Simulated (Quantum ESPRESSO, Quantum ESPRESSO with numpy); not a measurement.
# CdS (Greenockite) under biaxial strain, [001] free, part 3 of 3

How do the gap, the valleys and the masses of CdS (Greenockite) change in a film strained to its substrate, grown along [001]? The cell was relaxed beforehand at this level; its volume lies 1.4 % under that of the starting entry.

Quantum ESPRESSO 7.5; DFT PBEsol, scalar-relativistic, plane waves, GBRV ultrasoft pseudopotentials.

So far, gap (eV): step 4 (band edges, strain +0 %) 1.06; step 8 (strain 0.005) 1.06; step 10 (strain -0.01) 1.04; step 12 (strain 0.01) 1.06; step 14 (strain -0.015) 1.02.

The database entry behind the starting cell differs from later determinations by our own check (about 0.35 % long), so it need not match the best structure at ambient conditions.

## 16. Band edges, strain +1.5 %

File bands.in:

```
&control
  verbosity = 'high'
   calculation = 'bands'
   prefix = 'x'
   outdir = './tmp'
   pseudo_dir = './pseudo'
/
&system
  nbnd = 28
   ibrav = 0
   nat = 4
   ntyp = 2
   ecutwfc = 40.0
   ecutrho = 240.0
   occupations = 'smearing'
   smearing = 'gaussian'
   degauss = 0.001
/
&electrons
  diago_full_acc = .true.
  diago_thr_init = 1.0d-9
   conv_thr = 1.0d-10
   mixing_beta = 0.7
   electron_maxstep = 100
/
ATOMIC_SPECIES
 Cd    112.4140  Cd.upf
 S      32.0600  S.upf
CELL_PARAMETERS angstrom
     4.190014077    0.000000000    0.000000000
    -2.095007039    3.628658633    0.000000000
     0.000000000    0.000000000    6.615105130
ATOMIC_POSITIONS crystal
 Cd     0.333333333   0.666666667  -0.004305859
 Cd     0.666666667   0.333333333   0.495694141
 S      0.333333333   0.666666667   0.379305859
 S      0.666666667   0.333333333   0.879305859
K_POINTS crystal
 106
   0.000000000  0.000000000  0.000000000 1
   0.005334892 -0.002667446  0.000000000 1
   0.000000000  0.004620152  0.000000000 1
   0.000000000  0.000000000  0.008422613 1
   0.003772338  0.001380772  0.000000000 1
   0.003772338 -0.005153110  0.000000000 1
   0.003772338 -0.001886169  0.005955687 1
   0.003772338 -0.001886169 -0.005955687 1
      [... 98 more points cut here ...]
```

Command:

```sh
$ OMP_NUM_THREADS=1 mpirun -n 4 pw.x -nk 4 -in bands.in > bands.out
```

Log:

```text
[banner, memory and clock lines left out]
Program PWSCF v.7.5

     Atomic positions and unit cell read from directory:
     ./tmp/x.save/

     Message from routine setup:
     using ibrav=0 with symmetry is DISCOURAGED, use correct ibrav instead

     G-vector sticks info

     bravais-lattice index     =            0
     lattice parameter (alat)  =       7.9180  a.u.
     unit-cell volume          =     678.7267 (a.u.)^3
     number of atoms/cell      =            4
     number of atomic types    =            2
     number of electrons       =        36.00
[...]
12.7016  13.0396  15.0263  15.0288

          k = 0.0000 0.0053 0.0000 (  2863 PWs)   bands (ev):

[...]
12.7016  13.0396  15.0263  15.0288

          k = 0.0000 0.0000 0.0053 (  2863 PWs)   bands (ev):

[...]
12.7007  13.0390  15.0299  15.0299

     [... levels at further points cut ...]
          k = 0.0116-0.0116-0.0116 (  2869 PWs)   bands (ev):

[...]
-1.8885  -1.7869  -1.7865  -1.4141   1.0338   4.5089   4.5159   5.2922
     5.3137   5.3418   6.4127   7.7768  11.5510  11.5630  12.2821  12.6932
    12.7036  13.0330  15.0052  15.0270

     XML data file, pseudopotentials, collected wavefunctions
```

Run time: 34 s. Hardware: 4 MPI ranks of Arm Neoverse V1, shared host; peak memory 0.13 GiB.

Principal masses from central differences at 0.008 and 0.03 1/Å; none where several bands meet, where no mass tensor could be fitted or where the gap at the point is too small for a parabola; 0.04 and 0.08 1/Å away from Γ, extrapolated to zero step, since the plane-wave count jumps with k; none for the valence maximum, since another band lies close below it and the curvature changes within a few kT or between the two step lengths. Band extrema:

```csv
band,point,k1,k2,k3,valleys in the zone,degeneracy,E - E_VBM (eV),direct gap there (eV),m1 (m_e),m2 (m_e),m3 (m_e),DOS mass of one valley (m_e),conductivity mass (m_e),non-parabolicity (1/eV)
conduction,Γ,0,0,0,1,1,1.033,1.033,0.111,0.115,0.115,0.114,0.114,0.9
valence,Γ,0,0,0,1,1,0,1.033,-,-,-,-,-,-
```

The gap is 1.033 eV, -24 meV against the first member of the series.

## 17. Cell, strain -2 %

The cell differs from the one that the last finished run ended in (a 4.190 → 4.046 Å, b 4.190 → 4.046 Å, c 6.615 → 6.840 Å).

File relax.in:

```
&control
   calculation = 'relax'
   prefix = 'x'
   outdir = './tmp'
   pseudo_dir = './pseudo'
   tprnfor = .true.
   tstress = .true.
   forc_conv_thr = 1.5d-04
   etot_conv_thr = 1.0d-06
   nstep = 40
/
&system
   ibrav = 0
   nat = 4
   ntyp = 2
   ecutwfc = 40.0
   ecutrho = 240.0
   occupations = 'smearing'
   smearing = 'gaussian'
   degauss = 0.001
/
&electrons
   conv_thr = 1.0d-10
   mixing_beta = 0.7
   electron_maxstep = 100
/
&ions
/
ATOMIC_SPECIES
 Cd    112.4140  Cd.upf
 S      32.0600  S.upf
CELL_PARAMETERS angstrom
     4.045530833    0.000000000    0.000000000
    -2.022765417    3.503532473    0.000000000
     0.000000000    0.000000000    6.840099772
ATOMIC_POSITIONS crystal
 Cd     0.333333333   0.666666667  -0.000788717
 Cd     0.666666667   0.333333333   0.499211283
 S      0.333333333   0.666666667   0.375788717
 S      0.666666667   0.333333333   0.875788717
K_POINTS automatic
 6 6 4 0 0 0
```

Command:

```sh
$ OMP_NUM_THREADS=1 mpirun -n 4 pw.x -nk 4 -in relax.in > relax.out
```

Log:

```text
[banner, memory and clock lines left out]
Program PWSCF v.7.5

     Message from routine setup:
     using ibrav=0 with symmetry is DISCOURAGED, use correct ibrav instead

     G-vector sticks info

     bravais-lattice index     =            0
     lattice parameter (alat)  =       7.6449  a.u.
     unit-cell volume          =     654.2454 (a.u.)^3
     number of atoms/cell      =            4
     number of atomic types    =            2
[...]
(criteria: energy <  1.0E-06 Ry, force <  1.5E-04 Ry/Bohr)

     End of BFGS Geometry Optimization

     Final energy             =    -277.1717434501 Ry

     File ./tmp/x.bfgs deleted, as requested
Begin final coordinates

ATOMIC_POSITIONS (crystal)
[...]
S                0.3333333330        0.6666666670        0.3712146975
S                0.6666666670        0.3333333330        0.8712146975
End final coordinates

     XML data file, charge density, pseudopotentials, collected wavefunctions
[key lines of the parts left out:]
!    total energy              =    -277.17174345 Ry
the Fermi energy is     6.8310 ev
convergence has been achieved in   7 iterations
```

It took 53 s on 4 MPI ranks; peak memory 0.13 GiB.

With a free strain of +1.88 %, built into this cell, the stress on the free axis is gone.

## 18. Band edges, strain -2 %

File bands.in:

```
&control
  verbosity = 'high'
   calculation = 'bands'
   prefix = 'x'
   outdir = './tmp'
   pseudo_dir = './pseudo'
/
&system
  nbnd = 28
   ibrav = 0
   nat = 4
   ntyp = 2
   ecutwfc = 40.0
   ecutrho = 240.0
   occupations = 'smearing'
   smearing = 'gaussian'
   degauss = 0.001
/
&electrons
  diago_full_acc = .true.
  diago_thr_init = 1.0d-9
   conv_thr = 1.0d-10
   mixing_beta = 0.7
   electron_maxstep = 100
/
ATOMIC_SPECIES
 Cd    112.4140  Cd.upf
 S      32.0600  S.upf
CELL_PARAMETERS angstrom
     4.045530833    0.000000000    0.000000000
    -2.022765417    3.503532473    0.000000000
     0.000000000    0.000000000    6.840099772
ATOMIC_POSITIONS crystal
 Cd     0.333333333   0.666666667   0.003785302
 Cd     0.666666667   0.333333333   0.503785302
 S      0.333333333   0.666666667   0.371214698
 S      0.666666667   0.333333333   0.871214698
K_POINTS crystal
 106
   0.000000000  0.000000000  0.000000000 1
   0.005150930 -0.002575465  0.000000000 1
   0.000000000  0.004460836  0.000000000 1
   0.000000000  0.000000000  0.008709086 1
   0.003642257  0.001333159  0.000000000 1
   0.003642257 -0.004975416  0.000000000 1
   0.003642257 -0.001821129  0.006158253 1
   0.003642257 -0.001821129 -0.006158253 1
      [... 98 more points cut here ...]
```

Command:

```sh
$ OMP_NUM_THREADS=1 mpirun -n 4 pw.x -nk 4 -in bands.in > bands.out
```

Log:

```text
[banner, memory and clock lines left out]
Program PWSCF v.7.5

     Atomic positions and unit cell read from directory:
     ./tmp/x.save/

     Message from routine setup:
     using ibrav=0 with symmetry is DISCOURAGED, use correct ibrav instead

     G-vector sticks info

     bravais-lattice index     =            0
     lattice parameter (alat)  =       7.6449  a.u.
     unit-cell volume          =     654.2454 (a.u.)^3
     number of atoms/cell      =            4
     number of atomic types    =            2
     number of electrons       =        36.00
[...]
13.4172  13.4182  15.7546  15.7572

          k = 0.0000 0.0052 0.0000 (  2793 PWs)   bands (ev):

[...]
13.4172  13.4182  15.7546  15.7572

          k = 0.0000 0.0000 0.0052 (  2793 PWs)   bands (ev):

[...]
13.4173  13.4173  15.7583  15.7583

     [... levels at further points cut ...]
          k = 0.0112-0.0112-0.0112 (  2792 PWs)   bands (ev):

[...]
-1.5008  -1.4131  -1.4125  -1.1147   1.0850   5.0891   5.0959   5.6651
     5.8583   5.8749   6.9145   8.7941  12.1106  12.3264  12.3373  13.1864
    13.4111  13.4201  15.7326  15.7554

     XML data file, pseudopotentials, collected wavefunctions
```

The job ended after 31 s (4 MPI ranks; peak memory 0.13 GiB; 2 min of CPU time).

Principal masses from central differences at 0.008 and 0.03 1/Å; none where several bands meet, where no mass tensor could be fitted or where the gap at the point is too small for a parabola; 0.04 and 0.08 1/Å away from Γ, extrapolated to zero step, since the plane-wave count jumps with k. Band extrema:

| band | point | k1 | k2 | k3 | valleys in the zone | degeneracy | E - E_VBM (eV) | direct gap there (eV) | m1 (m_e) | m2 (m_e) | m3 (m_e) | DOS mass of one valley (m_e) | conductivity mass (m_e) | non-parabolicity (1/eV) |
| --- | --- | --- | --- | --- | --- | --- | --- | --- | --- | --- | --- | --- | --- | --- |
| conduction | Γ | 0 | 0 | 0 | 1 | 1 | 1.008 | 1.008 | 0.107 | 0.121 | 0.121 | 0.116 | 0.116 | 0.89 |
| valence | Γ | 0 | 0 | 0 | 1 | 2 | 0 | 1.008 | - | - | - | - | - | - |

The gap is 1.008 eV, -48 meV against the first member of the series.

## 19. Cell, strain +2 %

The cell differs from the one that the last finished run ended in (a 4.046 → 4.211 Å, b 4.046 → 4.211 Å, c 6.840 → 6.582 Å).

Changes to relax.in since step 17:

```diff
@@ -32,5 +32,5 @@
 CELL_PARAMETERS angstrom
-     4.045530833    0.000000000    0.000000000
-    -2.022765417    3.503532473    0.000000000
-     0.000000000    0.000000000    6.840099772
+     4.210654541    0.000000000    0.000000000
+    -2.105327270    3.646533799    0.000000000
+     0.000000000    0.000000000    6.582458078
 ATOMIC_POSITIONS crystal
```

Command:

```sh
$ OMP_NUM_THREADS=1 mpirun -n 4 pw.x -nk 4 -in relax.in > relax.out
```

Log:

```text
[banner, memory and clock lines left out]
Program PWSCF v.7.5

     Message from routine setup:
     using ibrav=0 with symmetry is DISCOURAGED, use correct ibrav instead

     G-vector sticks info

     bravais-lattice index     =            0
     lattice parameter (alat)  =       7.9570  a.u.
     unit-cell volume          =     682.0474 (a.u.)^3
     number of atoms/cell      =            4
     number of atomic types    =            2
[...]
(criteria: energy <  1.0E-06 Ry, force <  1.5E-04 Ry/Bohr)

     End of BFGS Geometry Optimization

     Final energy             =    -277.1721200788 Ry

     File ./tmp/x.bfgs deleted, as requested
Begin final coordinates

ATOMIC_POSITIONS (crystal)
[...]
S                0.3333333330        0.6666666670        0.3804723656
S                0.6666666670        0.3333333330        0.8804723656
End final coordinates

     XML data file, charge density, pseudopotentials, collected wavefunctions
[key lines of the parts left out:]
!    total energy              =    -277.17212008 Ry
the Fermi energy is     5.6639 ev
convergence has been achieved in   7 iterations
```

It took 69 s on 4 MPI ranks; peak memory 0.13 GiB; 4.6 min of CPU time.

With a free strain of -1.96 %, built into this cell, the stress on the free axis is gone.

## 20. Band edges, strain +2 %

File bands.in:

```
&control
  verbosity = 'high'
   calculation = 'bands'
   prefix = 'x'
   outdir = './tmp'
   pseudo_dir = './pseudo'
/
&system
  nbnd = 28
   ibrav = 0
   nat = 4
   ntyp = 2
   ecutwfc = 40.0
   ecutrho = 240.0
   occupations = 'smearing'
   smearing = 'gaussian'
   degauss = 0.001
/
&electrons
  diago_full_acc = .true.
  diago_thr_init = 1.0d-9
   conv_thr = 1.0d-10
   mixing_beta = 0.7
   electron_maxstep = 100
/
ATOMIC_SPECIES
 Cd    112.4140  Cd.upf
 S      32.0600  S.upf
CELL_PARAMETERS angstrom
     4.210654541    0.000000000    0.000000000
    -2.105327270    3.646533799    0.000000000
     0.000000000    0.000000000    6.582458078
ATOMIC_POSITIONS crystal
 Cd     0.333333333   0.666666667  -0.005472366
 Cd     0.666666667   0.333333333   0.494527634
 S      0.333333333   0.666666667   0.380472366
 S      0.666666667   0.333333333   0.880472366
K_POINTS crystal
 106
   0.000000000  0.000000000  0.000000000 1
   0.005361172 -0.002680586  0.000000000 1
   0.000000000  0.004642911  0.000000000 1
   0.000000000  0.000000000  0.008381046 1
   0.003790921  0.001387573  0.000000000 1
   0.003790921 -0.005178494  0.000000000 1
   0.003790921 -0.001895460  0.005926294 1
   0.003790921 -0.001895460 -0.005926294 1
      [... 98 more points cut here ...]
```

Command:

```sh
$ OMP_NUM_THREADS=1 mpirun -n 4 pw.x -nk 4 -in bands.in > bands.out
```

Log:

```text
[banner, memory and clock lines left out]
Program PWSCF v.7.5

     Atomic positions and unit cell read from directory:
     ./tmp/x.save/

     Message from routine setup:
     using ibrav=0 with symmetry is DISCOURAGED, use correct ibrav instead

     G-vector sticks info

     bravais-lattice index     =            0
     lattice parameter (alat)  =       7.9570  a.u.
     unit-cell volume          =     682.0474 (a.u.)^3
     number of atoms/cell      =            4
     number of atomic types    =            2
     number of electrons       =        36.00
[...]
12.6112  13.0223  14.9305  14.9330

          k = 0.0000 0.0054 0.0000 (  2905 PWs)   bands (ev):

[...]
12.6112  13.0223  14.9305  14.9330

          k = 0.0000 0.0000 0.0054 (  2905 PWs)   bands (ev):

[...]
12.6102  13.0217  14.9341  14.9341

     [... levels at further points cut ...]
          k = 0.0116-0.0116-0.0116 (  2898 PWs)   bands (ev):

[...]
-1.9403  -1.8365  -1.8362  -1.4552   1.0285   4.4328   4.4399   5.2209
     5.2415   5.2909   6.3402   7.6406  11.4519  11.4638  12.3290  12.6030
    12.6131  13.0153  14.9091  14.9313

     XML data file, pseudopotentials, collected wavefunctions
```

It took 45 s on 4 MPI ranks; peak memory 0.13 GiB; 3 min of CPU time.

Principal masses from central differences at 0.008 and 0.03 1/Å; none where several bands meet, where no mass tensor could be fitted or where the gap at the point is too small for a parabola; 0.04 and 0.08 1/Å away from Γ, extrapolated to zero step, since the plane-wave count jumps with k; none for the valence maximum, since another band lies close below it and the curvature changes within a few kT or between the two step lengths. Band extrema:

| band | point | k1 | k2 | k3 | valleys in the zone | degeneracy | E - E_VBM (eV) | direct gap there (eV) | m1 (m_e) | m2 (m_e) | m3 (m_e) | DOS mass of one valley (m_e) | conductivity mass (m_e) | non-parabolicity (1/eV) |
| --- | --- | --- | --- | --- | --- | --- | --- | --- | --- | --- | --- | --- | --- | --- |
| conduction | Γ | 0 | 0 | 0 | 1 | 1 | 1.01 | 1.01 | 0.111 | 0.114 | 0.114 | 0.113 | 0.113 | 0.9 |
| valence | Γ | 0 | 0 | 0 | 1 | 1 | 0 | 1.01 | - | - | - | - | - | - |

The gap is 1.010 eV, -46 meV against the first member of the series.

## 21. The series

This step: DFT PBEsol, scalar-relativistic, plane waves, GBRV ultrasoft pseudopotentials (Quantum ESPRESSO with numpy post-processing).

In-plane strain imposed, axis 001 free. Series, by row:

```csv
imposed strain,strain of the first free axis,strain of the second free axis,pressure (GPa),volume (Å³/atom),gap (eV),VBM,CBM,electron conductivity mass (m_e),hole conductivity mass (m_e),next valence level below the top (eV)
-0.02,0.01877,-,1.28,24.24,1.008,Γ,Γ,0.116,1.1,-
-0.015,0.01405,-,0.95,24.37,1.025,Γ,Γ,0.116,1.11,-
-0.01,0.00928,-,0.63,24.5,1.039,Γ,Γ,0.116,1.14,0.1174
-0.005,0.00448,-,0.3,24.63,1.049,Γ,Γ,0.116,1.18,0.0813
0,-1.70e-4,-,-0.02,24.77,1.057,Γ,Γ,0.116,1.22,-
0.005,-0.00506,-,-0.33,24.89,1.063,Γ,Γ,0.115,1.25,0.0181
0.01,-0.00988,-,-0.65,25.02,1.057,Γ,Γ,0.115,-,0.0095
0.015,-0.01474,-,-0.95,25.14,1.033,Γ,Γ,0.114,-,0.0343
0.02,-0.0196,-,-1.25,25.27,1.01,Γ,Γ,0.113,-,0.0565
```

## 22. What came out

```yaml
strain_minus_2: gap 1.008 eV, electron conductivity mass 0.116 mₑ
strain_minus_1p5: gap 1.025 eV, electron conductivity mass 0.116 mₑ
strain_minus_1: gap 1.039 eV, electron conductivity mass 0.116 mₑ
strain_minus_0p5: gap 1.049 eV, electron conductivity mass 0.116 mₑ
strain_plus_0: gap 1.057 eV, electron conductivity mass 0.116 mₑ
strain_plus_0p5: gap 1.063 eV, electron conductivity mass 0.115 mₑ
strain_plus_1: gap 1.057 eV, electron conductivity mass 0.115 mₑ
strain_plus_1p5: gap 1.033 eV, electron conductivity mass 0.114 mₑ
strain_plus_2: gap 1.010 eV, electron conductivity mass 0.113 mₑ
```

**Reading.** Under compression the gap changes by -24 meV for each per cent of compression (line through 5 points, worst residual 3 meV). Under tension the gap does not follow a straight line: it runs through 1.057, 1.063, 1.057, 1.033 and 1.010 eV. At small strain the free axis responds with -0.96 times the imposed strain, which is −2C13/C33 for this axis. The structure type is kept, and no dislocations or phase changes relieve the strain. Valleys keep the names that they have in the unstrained crystal. Masses in the series are curvatures where the edge is a single band and thermal averages where it is degenerate or crowded, so they are not all alike in kind. Semilocal functionals usually give gaps that are too small, and light masses that are too light along with them. Spin–orbit coupling is left out, which can shift and split bands of the heavier elements.

[Launcher and loader lines and one remark on files are left out of these logs.]

[Logs are printed without paths, hosts, clocks, repeated set-up lines and the standing remarks that a program may print on its own settings, such as how far it seeks lower states.]

[Hosts, paths, dates, database ids (printed as entryN), source tags and the programs' standing remarks are cut or masked in the printed files.]
